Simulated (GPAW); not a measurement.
# Angle-resolved view of monolayer Bi2Se3, part 2 of 3

How far below the vacuum do the levels of monolayer Bi2Se3 lie, and where along the normal do they sit? Spin–orbit coupling is left out of the bands unless a step names it.

GPAW 26.7.0; DFT, PBEsol, PAW datasets of GPAW, plane waves, scalar-relativistic.

So far: The starting structure; The crystal that the slab is cut from.

## Step 3: Relaxing the atoms

System of this step: Bi2Se3. The cell holds 5 atoms: 3 Se and 2 Bi. Cell: a = 4.143 Å, b = 4.143 Å, c = 21.966 Å, α = 90.0°, β = 90.0°, γ = 120.0°. It derives from Bi2Se3. How the cell was made: sheets cut from a layered crystal; 1 sheet. Regions: L1, 1 atom (1 Se); L2, 1 atom (1 Bi); L3, 1 atom (1 Se); rest, 2 atoms (1 Bi and 1 Se). Vacuum lies along c.

The cut or typed positions aren't at rest, and spectra shift with geometry, so the relaxation comes first.

run.py

```python
import json
import numpy as np
from ase import Atoms
from ase.parallel import paropen
from gpaw import GPAW, PW, FermiDirac, Mixer, MixerDif, setup_paths
from ase.constraints import FixAtoms
from ase.optimize import BFGS

setup_paths.insert(0, '.')
atoms = Atoms(['Se', 'Bi', 'Se', 'Bi', 'Se'],
              cell=[[4.143, 0.0, 0.0], [-2.0715, 3.587943, 0.0], [0.0, 0.0, 21.966184]],
              scaled_positions=[[0.333333, 0.666667, 0.658566], [0.0, 0.0, 0.587952], [0.666667, 0.333333, 0.5], [0.333333, 0.666667, 0.412048], [0.0, 0.0, 0.341434]],
              pbc=(True, True, True))
params = dict(mode=PW(420),
              xc='PBEsol',
              kpts={'size': (6, 6, 1), 'gamma': True},
              occupations=FermiDirac(0.02),
              nbands=-8,
              maxiter=200,
              txt='gs.txt',
              mixer=Mixer(0.05, 8, 80))
atoms.calc = calc = GPAW(**params)
opt = BFGS(atoms, trajectory='relax.traj', logfile='relax.log')
done = opt.run(fmax=0.03, steps=45)
atoms.get_potential_energy()
ef = calc.get_fermi_level()
nk, ns = len(calc.get_ibz_k_points()), calc.get_number_of_spins()
out = dict(free=atoms.get_potential_energy(force_consistent=True), ef=ef, nel=calc.get_number_of_electrons(), cell=atoms.cell[:], frac=atoms.get_scaled_positions(wrap=False),
           eig=[[calc.get_eigenvalues(k, s) for k in range(nk)] for s in range(ns)], forces=atoms.get_forces(apply_constraint=False), done=bool(done))
out['v'] = calc.get_electrostatic_potential().mean(axis=(0, 1))
with paropen('out.json', 'w') as f:
    json.dump(out, f, default=lambda a: a.tolist())
```

Started as:

```console
> gpaw-setup -f PBEsol Se > setup.log
> gpaw-setup -f PBEsol Bi > setup.log
> OMP_NUM_THREADS=1 mpirun -n 4 gpaw python run.py > run.log
```

Numbers of over 12 decimals in the logs are rounded to 6 here.

The program printed:

```text
__  _  _
 | _ |_)|_||  |
 |__||  | ||/\| - 26.7.0

units:  Angstrom and eV
cores:  4
OpenMP: True

Versions:

Paths:

Git-hashes:

OMP_NUM_THREADS: 1

Environment variables:
  GPAW_CPUPY:          False
  GPAW_DEBUG:          False
  GPAW_MPI_BACKEND:    cgpaw
  GPAW_MPI_OPTIONS:    None
  GPAW_NO_C_EXTENSION: False
  GPAW_NO_GPU_MPI:     False
  GPAW_TRACE:          False
  GPAW_USE_GPUS:       False

Input parameters:
  mode=PW(ecut=420.0),
  kpts=MonkhorstPack(size=(6, 6, 1), gamma=True),
  maxiter=200,
  mixer=Pulay(name='pulay', nmaxold=8, beta=0.05, weight=80, sigma=0.015, g_ss=None),
  nbands=-8,
  occupations=Occupations(name='fermi-dirac', width=0.02, fixmagmom=False),
  xc=XC(name='PBEsol')

Diagonalizing LCAO Hamiltonian
Converting LCAO to pw mode

         Se

       Bi

             Se
         Bi

       Se

Atoms  # Å, Bohr magnetons
|   | symbol |         x |        y |         z |    initial magnetic moments |
|---|--------|-----------|----------|-----------|-----------------------------|
| 0 |     Se | -0.000002 | 2.391963 | 14.466182 | ( 0.0000,  0.0000,  0.0000) |
| 1 |     Bi |  0.000000 | 0.000000 | 12.915062 | ( 0.0000,  0.0000,  0.0000) |
| 2 |     Se |  2.071502 | 1.195980 | 10.983092 | ( 0.0000,  0.0000,  0.0000) |
| 3 |     Bi | -0.000002 | 2.391963 |  9.051122 | ( 0.0000,  0.0000,  0.0000) |
| 4 |     Se |  0.000000 | 0.000000 |  7.500002 | ( 0.0000,  0.0000,  0.0000) |

Unit cell  # Å
| periodic |         x |        y |         z |   lengths |     angles |
|----------|-----------|----------|-----------|-----------|------------|
|      yes |  4.143000 | 0.000000 |  0.000000 |  4.143000 |  90.000000 |
|      yes | -2.071500 | 3.587943 |  0.000000 |  4.143000 |  90.000000 |
|      yes |  0.000000 | 0.000000 | 21.966184 | 21.966184 | 120.000002 |

Number of symmetries: 1
Symmetry operations  # r_c * U_cc + t_c -> r_c
|   | kind |            matrix            |
|---|------|------------------------------|
| 0 |  E   |  1, 0, 0,  0, 1, 0,  0, 0, 1 |

BZ-sampling:
  Number of BZ points: 36
  Number of IBZ points: 20

  Monkhorst-Pack size: [6, 6, 1]
  Monkhorst-Pack shift: [0.083333, 0.083333, 0.0]

K-points  # in reciprocal-cell coordinates
|     |                                coordinates |     weight |
|-----|--------------------------------------------|------------|
|   0 | (  0.00000000,   0.00000000,   0.00000000) | 0.02777778 |
|   1 | (  0.00000000,   0.16666667,   0.00000000) | 0.05555556 |
|   2 | (  0.00000000,   0.33333333,   0.00000000) | 0.05555556 |
|   3 | (  0.00000000,   0.50000000,   0.00000000) | 0.02777778 |
|   4 | (  0.16666667,  -0.33333333,   0.00000000) | 0.05555556 |
|   5 | (  0.16666667,  -0.16666667,   0.00000000) | 0.05555556 |
|   6 | (  0.16666667,   0.00000000,   0.00000000) | 0.05555556 |
|   7 | (  0.16666667,   0.16666667,   0.00000000) | 0.05555556 |
|   8 | (  0.16666667,   0.33333333,   0.00000000) | 0.05555556 |
|   9 | (  0.16666667,   0.50000000,   0.00000000) | 0.05555556 |
| ... |                                            |            |
|  19 | (  0.50000000,   0.50000000,   0.00000000) | 0.02777778 |

Plane wave coefficients: 6402
Cutoff: 420.0 eV

Spin-components: 1 (collinear spins)
Bands:           32
Projectors:      27
Spin-degeneracy: 2
Datatype:        complex128

  Storage: CPU
  Wave functions: 64_399_360 bytes (16_099_840 per core)
  Projectors: 50_312_000 bytes (12_578_000 per core)

Parallelization:
  kpt:    4
  domain: 1
  band:   1

Density:
  Valence electrons: 48.0
  Components: 1
  Grid points: [ 20  20 105]
  Charge: 0.0  # |e|

Potential:
  Grid points: [ 20  20 105]

species:
  Se:
    name:    Selenium
    Z:       34.0
    valence: 6
    core:    28
    charge:  0.0  # [|e|]
    compensation charges:
      type: gauss
      rc: 0.27  # [Å]
      lmax: 2
    cutoffs:
      filter: 1.77  # [Å]
      core: 2.67  # [Å]
    projectors
    | kind |    occ | energy [eV] | rcut [Å] |
    |------|--------|-------------|----------|
    |   4s |  2.000 |     -17.281 |    0.847 |
    |   4p |  4.000 |      -6.511 |    1.005 |
    |    s |        |       9.930 |    0.847 |
    |    p |        |      20.700 |    1.005 |
    |    d |        |       0.000 |    0.847 |

    Using partial waves for Se as LCAO basis

  Bi:
    name:    Bismuth
    Z:       83.0
    valence: 15
    core:    68
    charge:  0.0  # [|e|]
    compensation charges:
      type: gauss
      rc: 0.38  # [Å]
      lmax: 2
    cutoffs:
      filter: 2.23  # [Å]
      core: 2.33  # [Å]
    projectors
    | kind |    occ | energy [eV] | rcut [Å] |
    |------|--------|-------------|----------|
    |   6s |  2.000 |     -14.443 |    1.286 |
    |   6p |  3.000 |      -4.606 |    1.275 |
    |   5d | 10.000 |     -27.097 |    1.349 |
    |    s |        |      12.769 |    1.286 |
    |    p |        |      22.605 |    1.275 |
    |    d |        |       0.114 |    1.349 |

    Using partial waves for Bi as LCAO basis

Reference energy: -1367562.787271  # eV

eigensolver:
  PPCG
  Converge bands: occupied
  niter=2

density mixing:
  Pulay-Mixer
  Linear mixing parameters: 0.05
  Old densities: 8
  Fourier metric: weight=80, sigma=0.015

occupation numbers:
  Fermi-Dirac:
    width: 0.0200  # eV

poisson solver:
  ecut: 3360.0  # eV

xc functional:
  name: PBEsol with 2 nearest neighbor stencil

Initialization done in: 3.641 s

convergence criteria:
- Maximum [total energy] change in last 3 cyles: 0.0005 eV / valence electron
- Maximum integral of absolute [dens]ity change: 0.0001 electrons / valence electron
- Maximum integral of absolute [eigenst]ate change: 4e-08 eV^2 / valence electron
maximum number of iterations: 200

SCF iterations
|iter     |     time |      energy | eigst |  dens |
|---------|----------|-------------|-------|-------|
|iter:   1|       0s |  -24.136826 | -0.43 |       |
|iter:   2|       2s |  -23.923537 | -2.15 | -1.18 |
|iter:   3|       4s |  -23.528617 | -2.49 | -1.24 |
|iter:   4|       6s |  -23.423628 | -2.60 | -1.47 |
|iter:   5|       8s |  -23.417263 | -3.75 | -1.75 |
|iter:   6|      10s |  -23.411052c| -3.25 | -1.76 |
|iter:   7|      13s |  -23.411073c| -4.39 | -2.36 |
|iter:   8|      15s |  -23.409976c| -4.16 | -2.46 |
|iter:   9|      17s |  -23.409939c| -5.45 | -3.16 |
|iter:  10|      19s |  -23.409967c| -6.22 | -3.32 |
|iter:  11|      21s |  -23.410027c| -5.70 | -3.38 |
|iter:  12|      24s |  -23.410034c| -6.47 | -3.85 |
|iter:  13|      26s |  -23.410037c| -7.26 | -3.99 |
|iter:  14|      28s |  -23.410044c| -6.52 | -4.07c|
|iter:  15|      30s |  -23.410045c| -7.52c| -4.61c|

[...]
|iter:   5|      81s |  -23.412542c| -7.70c| -3.84 |
|iter:   6|      83s |  -23.412538c| -7.76c| -3.90 |
|iter:   7|      85s |  -23.412536c| -7.63c| -4.11c|

Converged in 7 steps
SCF loop duration: 13.837 s (1.977 s/step)
Energy contributions relative to reference atoms: (reference = -1367562.787271)

Energy contributions:
  Kinetic:          53.420253
  Coulomb:         -51.849300
  Zero:             -3.135595
  External:          0.000000
  Xc:              -21.847894
  Entropy:          -0.000000
  Spinorbit:         0.000000
  ----------------------------
  Free energy:     -23.412536
  Extrapolated:    -23.412536

dipole moment: (44.518306, -25.703264, -0.002809)  # |e|*Ang

Fermi level: -0.764
Eigenvalues  # (at kpt = [0.000, 0.000, 0.000])
| band index |      eig [eV] | occ [0-2] |
|------------|---------------|-----------|
[...]
|        ... |               |           |
[...]
Gap: 0.833 eV
Transition (v -> c):
  (s=0, k=6, n=23, [0.17, 0.00, 0.00]) -> (s=0, k=0, n=24, [0.00, 0.00, 0.00])
Direct/indirect transitions are different
Direct gap: 1.174 eV
Transition at: (s=0, k=0, n=23, [0.00, 0.00, 0.00])

Forces  # eV/Ang
|        x |        y |        z |
|----------|----------|----------|
[...]
Force computation time: 0.291  # s

         Se

       Bi
             Se

         Bi

       Se

Atoms  # Å, Bohr magnetons
|   | symbol |         x |         y |         z |    initial magnetic moments |
|---|--------|-----------|-----------|-----------|-----------------------------|
| 0 |     Se |  0.000004 |  2.391960 | 14.415566 | ( 0.0000,  0.0000,  0.0000) |
| 1 |     Bi |  0.000001 |  0.000001 | 12.869826 | ( 0.0000,  0.0000,  0.0000) |
| 2 |     Se |  2.071494 |  1.195985 | 10.983052 | ( 0.0000,  0.0000,  0.0000) |
| 3 |     Bi |  0.000002 |  2.391958 |  9.096425 | ( 0.0000,  0.0000,  0.0000) |
| 4 |     Se | -0.000002 | -0.000001 |  7.550535 | ( 0.0000,  0.0000,  0.0000) |

Unit cell  # Å
| periodic |         x |        y |         z |   lengths |     angles |
|----------|-----------|----------|-----------|-----------|------------|
|      yes |  4.143000 | 0.000000 |  0.000000 |  4.143000 |  90.000000 |
|      yes | -2.071500 | 3.587943 |  0.000000 |  4.143000 |  90.000000 |
|      yes |  0.000000 | 0.000000 | 21.966184 | 21.966184 | 120.000002 |

Initialization done in: 0.589 s

convergence criteria:
- Maximum [total energy] change in last 3 cyles: 0.0005 eV / valence electron
- Maximum integral of absolute [dens]ity change: 0.0001 electrons / valence electron
- Maximum integral of absolute [eigenst]ate change: 4e-08 eV^2 / valence electron
maximum number of iterations: 200

SCF iterations
|iter     |     time |      energy | eigst |  dens |
|---------|----------|-------------|-------|-------|
|iter:   1|      88s |  -23.419013c| -2.65 |       |
[...]
|iter:   8|     101s |  -23.411159c| -6.88 | -3.64 |
|iter:   9|     102s |  -23.411158c| -7.84c| -3.94 |
|iter:  10|     104s |  -23.411158c| -7.88c| -4.12c|

Converged in 10 steps
SCF loop duration: 17.275 s (1.727 s/step)
Energy contributions relative to reference atoms: (reference = -1367562.787271)

Energy contributions:
  Kinetic:          55.959026
  Coulomb:         -53.948523
  Zero:             -3.137515
  External:          0.000000
  Xc:              -22.284146
  Entropy:          -0.000000
  Spinorbit:         0.000000
  ----------------------------
  Free energy:     -23.411158
  Extrapolated:    -23.411158

dipole moment: (-3.113174, 0.737730, -0.000021)  # |e|*Ang

Fermi level: -0.794
Eigenvalues  # (at kpt = [0.000, 0.000, 0.000])
| band index |      eig [eV] | occ [0-2] |
|------------|---------------|-----------|
[...]
|        ... |               |           |
[...]
Gap: 0.787 eV
Transition (v -> c):
  (s=0, k=6, n=23, [0.17, 0.00, 0.00]) -> (s=0, k=0, n=24, [0.00, 0.00, 0.00])
Direct/indirect transitions are different
Direct gap: 1.145 eV
Transition at: (s=0, k=0, n=23, [0.00, 0.00, 0.00])

Forces  # eV/Ang
|        x |        y |        z |
|----------|----------|----------|
[...]
|  0.00002 | -0.00002 |  0.00053 |  # Se   2
| -0.00001 |  0.00001 | -0.05877 |  # Bi   3
|  0.00001 | -0.00000 | -0.02541 |  # Se   4

Force computation time: 0.218  # s

         Se

       Bi
             Se

         Bi

       Se

Atoms  # Å, Bohr magnetons
|   | symbol |         x |         y |         z |    initial magnetic moments |
|---|--------|-----------|-----------|-----------|-----------------------------|
| 0 |     Se |  0.000002 |  2.391961 | 14.436694 | ( 0.0000,  0.0000,  0.0000) |
| 1 |     Bi |  0.000000 |  0.000001 | 12.885584 | ( 0.0000,  0.0000,  0.0000) |
| 2 |     Se |  2.071497 |  1.195983 | 10.983075 | ( 0.0000,  0.0000,  0.0000) |
| 3 |     Bi |  0.000001 |  2.391960 |  9.080613 | ( 0.0000,  0.0000,  0.0000) |
| 4 |     Se | -0.000001 | -0.000000 |  7.529448 | ( 0.0000,  0.0000,  0.0000) |

Unit cell  # Å
| periodic |         x |        y |         z |   lengths |     angles |
|----------|-----------|----------|-----------|-----------|------------|
|      yes |  4.143000 | 0.000000 |  0.000000 |  4.143000 |  90.000000 |
|      yes | -2.071500 | 3.587943 |  0.000000 |  4.143000 |  90.000000 |
|      yes |  0.000000 | 0.000000 | 21.966184 | 21.966184 | 120.000002 |

Initialization done in: 0.421 s

convergence criteria:
- Maximum [total energy] change in last 3 cyles: 0.0005 eV / valence electron
- Maximum integral of absolute [dens]ity change: 0.0001 electrons / valence electron
- Maximum integral of absolute [eigenst]ate change: 4e-08 eV^2 / valence electron
maximum number of iterations: 200

SCF iterations
|iter     |     time |      energy | eigst |  dens |
|---------|----------|-------------|-------|-------|
|iter:   1|     105s |  -23.417004c| -2.95 |       |
|iter:   2|     107s |  -23.416106c| -4.53 | -2.72 |
|iter:   3|     110s |  -23.414820c| -5.22 | -2.79 |
|iter:   4|     112s |  -23.413308c| -4.70 | -2.89 |
|iter:   5|     114s |  -23.413258c| -6.24 | -3.22 |
|iter:   6|     116s |  -23.413106c| -5.83 | -3.27 |
|iter:   7|     118s |  -23.413097c| -7.03 | -3.55 |
|iter:   8|     120s |  -23.413092c| -7.12 | -3.72 |
|iter:   9|     122s |  -23.413091c| -7.95c| -4.09c|

Converged in 9 steps
SCF loop duration: 17.566 s (1.952 s/step)
Energy contributions relative to reference atoms: (reference = -1367562.787271)

Energy contributions:
  Kinetic:          54.632097
  Coulomb:         -52.864576
  Zero:             -3.133742
  External:          0.000000
  Xc:              -22.046870
  Entropy:          -0.000000
  Spinorbit:         0.000000
  ----------------------------
  Free energy:     -23.413091
  Extrapolated:    -23.413091

dipole moment: (-3.113296, 0.739401, 0.003242)  # |e|*Ang

Fermi level: -0.782
Eigenvalues  # (at kpt = [0.000, 0.000, 0.000])
| band index |      eig [eV] | occ [0-2] |
|------------|---------------|-----------|
[...]
|        ... |               |           |
[...]
|         24 |        -0.388 |     0.000 |
|         25 |         0.947 |     0.000 |
|         26 |         0.947 |     0.000 |
|         27 |         1.449 |     0.000 |
|         28 |         2.012 |     0.000 |
|         29 |         2.012 |     0.000 |
|         30 |         4.339 |     0.000 |
|         31 |         4.513 |     0.000 |

Gap: 0.813 eV
Transition (v -> c):
  (s=0, k=6, n=23, [0.17, 0.00, 0.00]) -> (s=0, k=0, n=24, [0.00, 0.00, 0.00])
Direct/indirect transitions are different
Direct gap: 1.164 eV
Transition at: (s=0, k=0, n=23, [0.00, 0.00, 0.00])

Forces  # eV/Ang
|        x |        y |        z |
|----------|----------|----------|
| -0.00001 |  0.00001 |  0.02093 |  # Se   0
|  0.00000 | -0.00000 |  0.02411 |  # Bi   1
|  0.00001 | -0.00001 |  0.00014 |  # Se   2
| -0.00000 |  0.00000 | -0.02491 |  # Bi   3
|  0.00000 | -0.00000 | -0.02055 |  # Se   4

Force computation time: 0.281  # s
```

It took 2.2 min on 4 MPI ranks of AMD EPYC 7R43, shared host; 8.7 min of CPU time.

The steps of the relaxation:

```csv
step,energy less that of the first step (eV),largest force (eV/Å)
1,0.0000,0.1053
2,-0.0003,0.0817
3,-0.0012,0.0567
4,-0.0017,0.0624
5,-0.0020,0.0569
6,-0.0025,0.0695
7,-0.0011,0.0588
8,-0.0030,0.0249
```

The atoms that moved most (Å):

```csv
atom,dx,dy,dz,length
Bi4,0.000,0.000,0.029,0.029
Se1,0.000,0.000,-0.029,0.029
Bi2,0.000,0.000,-0.029,0.029
Se5,0.000,0.000,0.029,0.029
```

The relaxed structure:

```xyz
5
Lattice="4.1430 0.0000 0.0000 -2.0715 3.5879 0.0000 0.0000 0.0000 21.9662" Properties=species:S:1:pos:R:3
Se    0.0000    2.3920   14.4367
Bi    0.0000    0.0000   12.8856
Se    2.0715    1.1960   10.9831
Bi    0.0000    2.3920    9.0806
Se    0.0000    0.0000    7.5294
```

This step gave:

| Property | Result |
| --- | --- |
| free energy | -23.41 eV |
| Fermi energy | -0.7821 eV |
| gap on the k-mesh | 0.8130 eV |
| ionisation potential, upper face | 6.045 eV |
| upper vacuum level less the lowest empty level (Kohn–Sham affinity) | 5.232 eV |
| ionisation potential, lower face | 6.045 eV |

The relaxation ends 0.6 meV an atom lower, with a reported largest force of 0.025 eV/Å.

(Part 2 of 3 ends here.)

[Logs are printed without paths, hosts, clocks, repeated set-up lines and the standing remarks that a program may print on its own settings, such as how far it seeks lower states.]

[Hosts, paths, dates, database ids (printed as entryN), source tags and the programs' standing remarks are cut or masked in the printed files.]

[Maps of the electrostatic potential energy from the unnamed code leave out the sawtooth potential of an applied field or a dipole correction, so their vacuum need not be flat; work functions include it.]
